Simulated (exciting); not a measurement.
# Electron–core-hole interaction in the Zr L₃ spectrum of Li2ZrN2, part 2 of 3

Aim: the Zr L₃ absorption edge of Li2ZrN2 with the electron–hole interaction treated explicitly, and what each term of the kernel does.

exciting sodium; X-ray absorption, core-level Bethe-Salpeter equation, exchange and statically screened direct term, Tamm-Dancoff, all-electron LAPW+lo LDA.

So far. Step 3 (A richer basis for the empty states): Against the first ground state the total energy moves by -9 meV an atom and the gap by 0.00 eV.

## (4) Screening, kernels and BSE for Zr atom 1

The absorber has 6 N at 2.25 Å (octahedral, site symmetry -3m).

File input.xml:

```
<input>
  <title>Li2ZrN2</title>
  <structure speciespath="." autormt="false" epslat="1.0e-5">
    <crystal>
      <basevect>6.1951013807 0.0000000000 0.0000000000</basevect>
      <basevect>-3.0975506904 5.3651151748 0.0000000000</basevect>
      <basevect>0.0000000000 0.0000000000 10.2684147712</basevect>
    </crystal>
    <species speciesfile="Zr.xml" rmt="2.240">
      <atom coord="0.0000000000 0.0000000000 0.0000000000"/>
    </species>
    <species speciesfile="N.xml" rmt="1.880">
      <atom coord="0.3333333333 0.6666666667 0.2231047700"/>
      <atom coord="0.6666666667 0.3333333333 0.7768952300"/>
    </species>
    <species speciesfile="Li.xml" rmt="1.940">
      <atom coord="0.3333333333 0.6666666667 0.6164267200"/>
      <atom coord="0.6666666667 0.3333333333 0.3835732800"/>
    </species>
  </structure>
  <groundstate do="skip" xctype="LDA_PW" ngridk="5 5 3" rgkmax="7" gmaxvr="14" nempty="8" swidth="0.001" maxscl="100" epsengy="1e-5"/>
  <xs xstype="BSE" ngridk="5 5 2" ngridq="5 5 2" vkloff="0.097 0.273 0.493" rgkmax="7" nempty="29" gqmax="3" lmaxapwwf="5" lmaxemat="3" broad="0.02903" tevout="true">
    <energywindow intv="79.222 80.839" points="439"/>
    <screening screentype="full" nempty="47"/>
    <BSE xas="true" xasspecies="1" xasatom="1" xasedge="L3" bsetype="singlet" nstlxas="1 25"/>
    <qpointset>
      <qpoint>0 0 0</qpoint>
    </qpointset>
    <plan>
      <doonly task="xsgeneigvec"/>
      <doonly task="writepmatxs"/>
      <doonly task="scrgeneigvec"/>
      <doonly task="scrwritepmat"/>
      <doonly task="screen"/>
      <doonly task="scrcoulint"/>
    </plan>
  </xs>
</input>
```

File input.xml for the exchange start (cutoff and plan only):

```
  gqmax="2"
  <plan>
    <doonly task="exccoulint"/>
  </plan>
```

File input.xml for the last start (plan only):

```
  <plan>
    <doonly task="bse"/>
  </plan>
```

Command:

```sh
$ OMP_NUM_THREADS=1 mpirun -n 2 exciting
$ OMP_NUM_THREADS=1 mpirun -n 2 exciting
$ OMP_NUM_THREADS=2 exciting
```

Numbers of over 12 decimals in the logs are rounded to 6 here.

Log:

```text
| EXCITING SODIUM started for task xsgeneigvec ( 301)                          =
One-shot GS runs for BSE calculations
One-shot GS runs for k+qmt/2 grids
Info(xsgeneigvec): Generating eigenvectors for Q-point      1
Info(xsgeneigvec): Generation of eigenvectors finished
| EXCITING SODIUM started for task writepmatxs ( 320)                          =
Info(writepmatxs): Momentum matrix elements finished
| EXCITING SODIUM started for task scrgeneigvec ( 401)                         =
One-shot GS runs for BSE calculations
One-shot GS runs for k+qmt/2 grids
Info(xsgeneigvec): Generating eigenvectors for Q-point      1
Using screening GS parameters.
Info(xsgeneigvec): Generation of eigenvectors finished
| EXCITING SODIUM started for task scrwritepmat ( 420)                         =
Info(writepmatxs): Momentum matrix elements finished
Info(scrwritepmat): Momentum matrix elements for screening finished
| EXCITING SODIUM started for task screen ( 430)                               =
Info(screenlauncher): Calculating screening for unshifted q-grid.
Info(screenlauncher): Number of q points:      10
Info(screenlauncher): lowest (partially)  unoccupied state:     15
Info(screenlauncher): highest (partially) occupied state  :     14
Info(screenlauncher): number of occupied states considered:   14
Info(screenlauncher): number of unoccupied states considered:   48
Info(screenlauncher): Starting loop over q-points
Info(screenlauncher): Screening for unshifted q-grid finished
Info(screenlauncher): Screening finished
| EXCITING SODIUM started for task scrcoulint ( 440)                           =
Info(scrcoulintlauncher): Setting up screened Coulomb interaction matrix W.
Info(scrcoulintlauncher): Using momentum transfer vectors from list :   1 to  1
Info(scrcoulintlauncher): Calculating screened Coulomb interaction matrix W
Info(scrcoulintlauncher): Momentum transfer list index: iqmt=  1
Info(scrcoulintlauncher): Momentum transfer: vqmtl=   0.000   0.000   0.000
Info(scrcoulintlauncher): Calculating RR block of W
Info(scrcoulint): Inspecting occupations...
Info(setranges_modxs): Number of non-reduced k-points:       50
Info(setranges_modxs): Number of states considered:       44
Info(setranges_modxs): Number of (partially) occupied states:       28
Info(setranges_modxs): Highest (partially) occupied states:       14
Info(setranges_modxs): Number of (partially) unoccupied states:       30
Info(setranges_modxs): Lowest (partially) unoccupied states:       15
Info(scrcoulint): Selecting transitions...
Info(select_transitions): Inspecting transitions in the  band interval:
  lowest occupied state:   7
  highest occupied state:  10
  lowest unoccupied state:  15
  highest unoccupied state:  39
  Opening gap with a scissor of:      0.000/H      0.000/eV
Info(select_transitions): Number of participating transitions:    5000
Info(scrcoulint): Size of file SCCLI will be about     0.189990 GB
Info(scrcoulint): Using q-grid
Info(scrcoulint): Number of reduced q-points:     10
Info(scrcoulint): Number of non-reduced q-points:     50
Info(scrcoulint): Calculating W(G1,G2,qr) fourier coefficients
Info(scrcoulint): Calculating W matrix elements
Info(scrcoulintlauncher): Screened coulomb interaction finished for iqmt=   1
| EXCITING SODIUM started for task exccoulint ( 441)                           =
Info(exccoulintlauncher): Setting up exchange interaction matrix V.
Info(exccoulintlauncher): Using momentum transfer vectors from list :   1 to  1
Info(exccoulintlauncher):Calculating exchange interaction matrix V
Info(exccoulintlauncher): Momentum transfer list index: iqmt=  1
Info(exccoulintlauncher): Momentum transfer: vqmtl=   0.000   0.000   0.000
Info(exccoulintlauncher): Calculating RR block of V
Info(exccoulint): Inspecting occupations...
Info(setranges_modxs): Number of non-reduced k-points:       50
Info(setranges_modxs): Number of states considered:       44
Info(setranges_modxs): Number of (partially) occupied states:       28
Info(setranges_modxs): Highest (partially) occupied states:       14
Info(setranges_modxs): Number of (partially) unoccupied states:       30
Info(setranges_modxs): Lowest (partially) unoccupied states:       15
Info(exccoulint): Selecting transitions...
Info(select_transitions): Inspecting transitions in the  band interval:
  lowest occupied state:   7
  highest occupied state:  10
  lowest unoccupied state:  15
  highest unoccupied state:  39
  Opening gap with a scissor of:      0.000/H      0.000/eV
Info(select_transitions): Number of participating transitions:    5000
Info(exccoulint): Size of file EXCLI will be about     0.189990 GB
Info(exccoulint): Generating plane wave matrix elements for momentum transfer iqmt=   1
  Timing (in seconds)	   :     346.978
Info(exccoulint): Generating V matrix elements
Info(exccoulint): Zeroing Coulomb potential at G+qmt index:  1
Info(exccoulintlauncher): Exchange interaction finished for iqmt=   1
| EXCITING SODIUM started for task bse ( 445)                                  =
Info(bselauncher): Init time:    0.883248
Info(bselauncher): Setting up and diagonalizing BSE Hamiltonian.
Info(bselauncher): Using momentum transfer vectors from list :   1 to  1
Info(bselauncher): Distributing qmt-points over   1 processes.
Info(bselauncher): BSE type: singlet
Info(bselauncher): Momentum transfer list index: iqmt=  1
Info(bselauncher): Momentum transfer: vqmtl=   0.000   0.000   0.000
Info(bse): Inspecting occupations...
Info(setranges_modxs): Number of non-reduced k-points:       50
Info(setranges_modxs): Number of states considered:       44
Info(setranges_modxs): Number of (partially) occupied states:       28
Info(setranges_modxs): Highest (partially) occupied states:       14
Info(setranges_modxs): Number of (partially) unoccupied states:       30
Info(setranges_modxs): Lowest (partially) unoccupied states:       15
Info(select_transitions): Inspecting transitions in the  band interval:
  lowest occupied state:   7
  highest occupied state:  10
  lowest unoccupied state:  15
  highest unoccupied state:  39
  Opening gap with a scissor of:      0.000/H      0.000/eV
Info(select_transitions): Number of participating transitions:    5000
Info(bse): Selecting transitions...
Info(bse):bsegap (eV):  2167.722423
Info(bse): Assembling BSE matrix
  RR/RA blocks of global BSE-Hamiltonian:
  Size of the Hamiltonian:    5000
  Number of k-points:      50
  Distributing matrix to   1 processes
  Local matrix shape   5000 x  5000
Info(bse): max local RAM needed for BSE matrices ~     0.372529 GB
Info(setup_bse_block): Setting up RR part of hamiltonian
Info(setup_bse_block): Singlet spin state
Info(bse): Diagonalizing RR Hamiltonian (TDA)
Info(bse): Invoking Lapack routine ZHEEVR
      5000 eigen solutions found in the interval:
         i1=       1 i2=    5000
Info(bse): Writing excition energies and oscillator strengths to text file.
Info(makespectrum_dist): Making spectrum using formula for coupling with time reversed AR basis.
Info(makespectrum_dist): Using formalism for vanishing momentum transfer.
Info(writederived): Writing quantities derived from the macroscopic dielectric function.
Info(bselauncher): Spectrum finished for iqmt=  1
Info(bselauncher): All done for BSE type singlet
```

Elapsed: 15 min, on 2 MPI ranks of Arm Neoverse V1, shared host.

Wall time by task: xsgeneigvec 7.8 s, writepmatxs 11 s, scrgeneigvec 6.6 s, scrwritepmat 4 s, screen 2.1 min, scrcoulint 5.2 min, exccoulint 5.8 min, bse 1.8 min.

The Zr L₃ spectrum of Zr atom 1 (energy from the Kohn–Sham onset, core level to the lowest empty state found on the meshes used, 2167.72 eV; the shifted mesh sets it, since it comes nearer the band minimum than the ground-state mesh; Im ε scaled to the maximum of the singlet run; cut below the end of the band set):

| E (eV) | isotropic | ε ⊥ c | ε ∥ c |
| --- | --- | --- | --- |
| -7.5 | 0.02 | 0.02 | 0.02 |
| -7.0 | 0.03 | 0.03 | 0.03 |
| -6.5 | 0.03 | 0.03 | 0.03 |
| -6.0 | 0.04 | 0.04 | 0.04 |
| -5.5 | 0.05 | 0.05 | 0.05 |
| -5.0 | 0.06 | 0.06 | 0.06 |
| -4.5 | 0.08 | 0.07 | 0.08 |
| -4.0 | 0.10 | 0.10 | 0.11 |
| -3.5 | 0.14 | 0.14 | 0.15 |
| -3.0 | 0.21 | 0.21 | 0.23 |
| -2.5 | 0.35 | 0.34 | 0.39 |
| -2.0 | 0.63 | 0.60 | 0.70 |
| -1.5 | 0.97 | 0.94 | 1.05 |
| -1.0 | 0.86 | 0.84 | 0.88 |
| -0.5 | 0.60 | 0.61 | 0.58 |
| 0.0 | 0.53 | 0.55 | 0.47 |
| 0.5 | 0.56 | 0.61 | 0.47 |
| 1.0 | 0.66 | 0.72 | 0.54 |
| 1.5 | 0.74 | 0.78 | 0.68 |
| 2.0 | 0.75 | 0.75 | 0.77 |
| 2.5 | 0.58 | 0.56 | 0.63 |
| 3.0 | 0.39 | 0.38 | 0.42 |
| 3.5 | 0.29 | 0.28 | 0.30 |
| 4.0 | 0.22 | 0.22 | 0.22 |
| 4.5 | 0.17 | 0.17 | 0.16 |
| 5.0 | 0.14 | 0.14 | 0.13 |
| 5.5 | 0.12 | 0.12 | 0.11 |
| 6.0 | 0.10 | 0.10 | 0.10 |
| 6.5 | 0.09 | 0.09 | 0.09 |
| 7.0 | 0.09 | 0.09 | 0.08 |
| 7.5 | 0.09 | 0.09 | 0.09 |
| 8.0 | 0.09 | 0.09 | 0.09 |
| 8.5 | 0.10 | 0.10 | 0.09 |
| 9.0 | 0.11 | 0.10 | 0.11 |
| 9.5 | 0.12 | 0.11 | 0.13 |
| 10.0 | 0.13 | 0.11 | 0.16 |
| 10.5 | 0.14 | 0.12 | 0.17 |
| 11.0 | 0.14 | 0.14 | 0.15 |
| 11.5 | 0.13 | 0.13 | 0.13 |
| 12.0 | 0.11 | 0.11 | 0.11 |
| 12.5 | 0.10 | 0.10 | 0.10 |
| 13.0 | 0.10 | 0.09 | 0.10 |
| 13.5 | 0.11 | 0.10 | 0.11 |
| 14.0 | 0.11 | 0.11 | 0.12 |
| 14.5 | 0.11 | 0.12 | 0.10 |
| 15.0 | 0.11 | 0.11 | 0.09 |
| 15.5 | 0.09 | 0.10 | 0.08 |
| 16.0 | 0.08 | 0.08 | 0.07 |
| 16.5 | 0.06 | 0.06 | 0.06 |
| 17.0 | 0.06 | 0.06 | 0.06 |
| 17.5 | 0.06 | 0.06 | 0.06 |
| 18.0 | 0.06 | 0.06 | 0.06 |
| 18.5 | 0.06 | 0.06 | 0.07 |
| 19.0 | 0.07 | 0.07 | 0.07 |
| 19.5 | 0.07 | 0.07 | 0.07 |
| 20.0 | 0.07 | 0.07 | 0.07 |
| 20.5 | 0.07 | 0.08 | 0.07 |
| 21.0 | 0.07 | 0.08 | 0.06 |
| 21.5 | 0.07 | 0.08 | 0.06 |
| 22.0 | 0.07 | 0.08 | 0.05 |

Maxima (height): -1.4 eV (1.00), 1.8 eV (0.77) and 11.0 eV (0.14).

The Hamiltonian has 5000 rows. The lowest groups of eigenvalues and the brightest ones, on the scale above. Core spinors bring spin-forbidden partners, so dark means forbidden by spin or by symmetry, and the shifted mesh splits states that symmetry would keep together:

| energy (eV) | states within 10 meV | relative strength |
| --- | --- | --- |
| -1.459 | 2 | 1.00 |
| -1.448 | 2 | 0.38 |
| -1.375 | 2 | 0.98 |
| -1.364 | 2 | 0.40 |
| -1.342 | 2 | 0.79 |
| -1.331 | 2 | 0.27 |
| 1.205 | 8 | 0.30 |
| 1.983 | 8 | 0.27 |

## (5) Independent particles

Changes to input.xml since step 4:

```diff
@@ -24,3 +24,3 @@
     <screening screentype="full" nempty="47"/>
-    <BSE xas="true" xasspecies="1" xasatom="1" xasedge="L3" bsetype="singlet" nstlxas="1 25"/>
+    <BSE xas="true" xasspecies="1" xasatom="1" xasedge="L3" bsetype="IP" nstlxas="1 25"/>
     <qpointset>
@@ -29,8 +29,3 @@
     <plan>
-      <doonly task="xsgeneigvec"/>
-      <doonly task="writepmatxs"/>
-      <doonly task="scrgeneigvec"/>
-      <doonly task="scrwritepmat"/>
-      <doonly task="screen"/>
-      <doonly task="scrcoulint"/>
+      <doonly task="bse"/>
     </plan>
```

Command:

```sh
$ OMP_NUM_THREADS=2 exciting
```

Log:

```text
| EXCITING SODIUM started for task bse ( 445)                                  =
Info(bselauncher): Init time:    0.885611
Info(bselauncher): Setting up and diagonalizing BSE Hamiltonian.
Info(bselauncher): Using momentum transfer vectors from list :   1 to  1
Info(bselauncher): Distributing qmt-points over   1 processes.
Info(bselauncher): BSE type: IP
Info(bselauncher): Momentum transfer list index: iqmt=  1
Info(bselauncher): Momentum transfer: vqmtl=   0.000   0.000   0.000
Info(bse): Inspecting occupations...
Info(setranges_modxs): Number of non-reduced k-points:       50
[...]
highest unoccupied state:  39
  Opening gap with a scissor of:      0.000/H      0.000/eV
Info(select_transitions): Number of participating transitions:    5000
Info(bse): Selecting transitions...
Info(bse):bsegap (eV):  2167.722423
Info(bse): IP requested, nothing much to do
Info(bse): Writing excition energies and oscillator strengths to text file.
Info(makespectrum_dist): Making spectrum using formula for coupling with time reversed AR basis.
Info(makespectrum_dist): Using formalism for vanishing momentum transfer.
Info(writederived): Writing quantities derived from the macroscopic dielectric function.
Info(bselauncher): Spectrum finished for iqmt=  1
Info(bselauncher): All done for BSE type IP
```

Wall time 3 s (2 threads).

Maxima (height): 3.2 eV (0.61), 5.8 eV (0.57), 12.0 eV (0.20) and 15.8 eV (0.18). The spectrum differs from the singlet run by 80 % r.m.s. Moving the earlier curve by +4.0 eV leaves 31 %. The highest maximum lies at 3.2 eV (0.61), against -1.4 eV (1.00).

## (6) Exchange alone

Changes to input.xml since step 5:

```diff
@@ -24,3 +24,3 @@
     <screening screentype="full" nempty="47"/>
-    <BSE xas="true" xasspecies="1" xasatom="1" xasedge="L3" bsetype="IP" nstlxas="1 25"/>
+    <BSE xas="true" xasspecies="1" xasatom="1" xasedge="L3" bsetype="RPA" nstlxas="1 25"/>
     <qpointset>
```

Command:

```sh
$ OMP_NUM_THREADS=2 exciting
```

Log:

```text
| EXCITING SODIUM started for task bse ( 445)                                  =
Info(bselauncher): Init time:    0.884922
Info(bselauncher): Setting up and diagonalizing BSE Hamiltonian.
Info(bselauncher): Using momentum transfer vectors from list :   1 to  1
Info(bselauncher): Distributing qmt-points over   1 processes.
Info(bselauncher): BSE type: RPA
Info(bselauncher): Momentum transfer list index: iqmt=  1
Info(bselauncher): Momentum transfer: vqmtl=   0.000   0.000   0.000
Info(bse): Inspecting occupations...
Info(setranges_modxs): Number of non-reduced k-points:       50
[...]
Info(setup_bse_block): Setting up RR part of hamiltonian
Info(setup_bse_block): Using RPA approximation
Info(bse): Diagonalizing RR Hamiltonian (TDA)
Info(bse): Invoking Lapack routine ZHEEVR
      5000 eigen solutions found in the interval:
         i1=       1 i2=    5000
Info(bse): Writing excition energies and oscillator strengths to text file.
Info(makespectrum_dist): Making spectrum using formula for coupling with time reversed AR basis.
Info(makespectrum_dist): Using formalism for vanishing momentum transfer.
Info(writederived): Writing quantities derived from the macroscopic dielectric function.
Info(bselauncher): Spectrum finished for iqmt=  1
Info(bselauncher): All done for BSE type RPA
```

It took 1.9 min on 2 threads.

Maxima (height): 3.2 eV (0.61), 5.8 eV (0.57), 12.0 eV (0.20) and 15.8 eV (0.18). The spectrum is that of the independent-particle run within 1 %.

## (7) Direct term alone

Changes to input.xml since step 6:

```diff
@@ -24,3 +24,3 @@
     <screening screentype="full" nempty="47"/>
-    <BSE xas="true" xasspecies="1" xasatom="1" xasedge="L3" bsetype="RPA" nstlxas="1 25"/>
+    <BSE xas="true" xasspecies="1" xasatom="1" xasedge="L3" bsetype="triplet" nstlxas="1 25"/>
     <qpointset>
```

Command:

```sh
$ OMP_NUM_THREADS=2 exciting
```

Log:

```text
| EXCITING SODIUM started for task bse ( 445)                                  =
Info(bselauncher): Init time:    0.886026
Info(bselauncher): Setting up and diagonalizing BSE Hamiltonian.
Info(bselauncher): Using momentum transfer vectors from list :   1 to  1
Info(bselauncher): Distributing qmt-points over   1 processes.
Info(bselauncher): BSE type: triplet
Info(bselauncher): Momentum transfer list index: iqmt=  1
Info(bselauncher): Momentum transfer: vqmtl=   0.000   0.000   0.000
Info(bse): Inspecting occupations...
[...]
Info(setup_bse_block): Setting up RR part of hamiltonian
Info(setup_bse_block): Triplet spin state
Info(bse): Diagonalizing RR Hamiltonian (TDA)
Info(bse): Invoking Lapack routine ZHEEVR
      5000 eigen solutions found in the interval:
         i1=       1 i2=    5000
Info(bse): Writing excition energies and oscillator strengths to text file.
Info(makespectrum_dist): Making spectrum using formula for coupling with time reversed AR basis.
Info(makespectrum_dist): Using formalism for vanishing momentum transfer.
Info(writederived): Writing quantities derived from the macroscopic dielectric function.
Info(bselauncher): Spectrum finished for iqmt=  1
Info(bselauncher): All done for BSE type triplet
```

Elapsed: 1.9 min, on 2 threads.

Maxima (height): -1.4 eV (1.00), 1.8 eV (0.77) and 11.0 eV (0.14). The spectrum is that of the singlet run within 1 %.

## (8) Broadening

Changed against the first singlet run: half width (eV) from 0.79 to 2.37.

Changes to input.xml since step 7:

```diff
@@ -21,6 +21,6 @@
   <groundstate do="skip" xctype="LDA_PW" ngridk="5 5 3" rgkmax="7" gmaxvr="14" nempty="8" swidth="0.001" maxscl="100" epsengy="1e-5"/>
-  <xs xstype="BSE" ngridk="5 5 2" ngridq="5 5 2" vkloff="0.097 0.273 0.493" rgkmax="7" nempty="29" gqmax="3" lmaxapwwf="5" lmaxemat="3" broad="0.02903" tevout="true">
+  <xs xstype="BSE" ngridk="5 5 2" ngridq="5 5 2" vkloff="0.097 0.273 0.493" rgkmax="7" nempty="29" gqmax="3" lmaxapwwf="5" lmaxemat="3" broad="0.08710" tevout="true">
     <energywindow intv="79.222 80.839" points="439"/>
     <screening screentype="full" nempty="47"/>
-    <BSE xas="true" xasspecies="1" xasatom="1" xasedge="L3" bsetype="triplet" nstlxas="1 25"/>
+    <BSE xas="true" xasspecies="1" xasatom="1" xasedge="L3" bsetype="singlet" nstlxas="1 25"/>
     <qpointset>
```

Command:

```sh
$ OMP_NUM_THREADS=2 exciting
```

Log:

```text
| EXCITING SODIUM started for task bse ( 445)                                  =
Info(bselauncher): Init time:    0.885287
Info(bselauncher): Setting up and diagonalizing BSE Hamiltonian.
Info(bselauncher): Using momentum transfer vectors from list :   1 to  1
Info(bselauncher): Distributing qmt-points over   1 processes.
Info(bselauncher): BSE type: singlet
Info(bselauncher): Momentum transfer list index: iqmt=  1
Info(bselauncher): Momentum transfer: vqmtl=   0.000   0.000   0.000
Info(bse): Inspecting occupations...
[...]
Info(setup_bse_block): Setting up RR part of hamiltonian
Info(setup_bse_block): Singlet spin state
Info(bse): Diagonalizing RR Hamiltonian (TDA)
Info(bse): Invoking Lapack routine ZHEEVR
      5000 eigen solutions found in the interval:
         i1=       1 i2=    5000
Info(bse): Writing excition energies and oscillator strengths to text file.
Info(makespectrum_dist): Making spectrum using formula for coupling with time reversed AR basis.
Info(makespectrum_dist): Using formalism for vanishing momentum transfer.
Info(writederived): Writing quantities derived from the macroscopic dielectric function.
Info(bselauncher): Spectrum finished for iqmt=  1
Info(bselauncher): All done for BSE type singlet
```

Wall time 1.9 min (2 threads).

The spectrum differs from the singlet run by 38 % r.m.s. The highest maximum lies at -0.5 eV (0.48), against -1.4 eV (1.00). Only the width of each line changes; the area stays. A table step wider than the lines misses their tops.

| E (eV) | first run | this run |
| --- | --- | --- |
| -11.0 | 0.01 | 0.03 |
| -10.0 | 0.01 | 0.04 |
| -9.0 | 0.02 | 0.05 |
| -8.0 | 0.02 | 0.06 |
| -7.0 | 0.03 | 0.08 |
| -6.0 | 0.04 | 0.10 |
| -5.0 | 0.06 | 0.14 |
| -4.0 | 0.10 | 0.20 |
| -3.0 | 0.21 | 0.29 |
| -2.0 | 0.63 | 0.41 |
| -1.0 | 0.86 | 0.47 |
| 0.0 | 0.53 | 0.48 |
| 1.0 | 0.66 | 0.47 |
| 2.0 | 0.75 | 0.44 |
| 3.0 | 0.39 | 0.36 |
| 4.0 | 0.22 | 0.27 |
| 5.0 | 0.14 | 0.21 |
| 6.0 | 0.10 | 0.17 |
| 7.0 | 0.09 | 0.14 |
| 8.0 | 0.09 | 0.13 |
| 9.0 | 0.11 | 0.13 |
| 10.0 | 0.13 | 0.13 |
| 11.0 | 0.14 | 0.12 |
| 12.0 | 0.11 | 0.12 |
| 13.0 | 0.10 | 0.11 |
| 14.0 | 0.11 | 0.10 |
| 15.0 | 0.11 | 0.10 |
| 16.0 | 0.08 | 0.09 |
| 17.0 | 0.06 | 0.08 |
| 18.0 | 0.06 | 0.07 |
| 19.0 | 0.07 | 0.07 |
| 20.0 | 0.07 | 0.07 |
| 21.0 | 0.07 | 0.07 |
| 22.0 | 0.07 | 0.06 |

(Continued in part 3 of 3.)

[Banner, clock and machine lines of the logs are left out without a mark of their own.]

[Logs are printed without paths, hosts, clocks, repeated set-up lines and the standing remarks that a program may print on its own settings, such as how far it seeks lower states.]

[Hosts, paths, dates, database ids (printed as entryN), source tags and the programs' standing remarks are cut or masked in the printed files.]
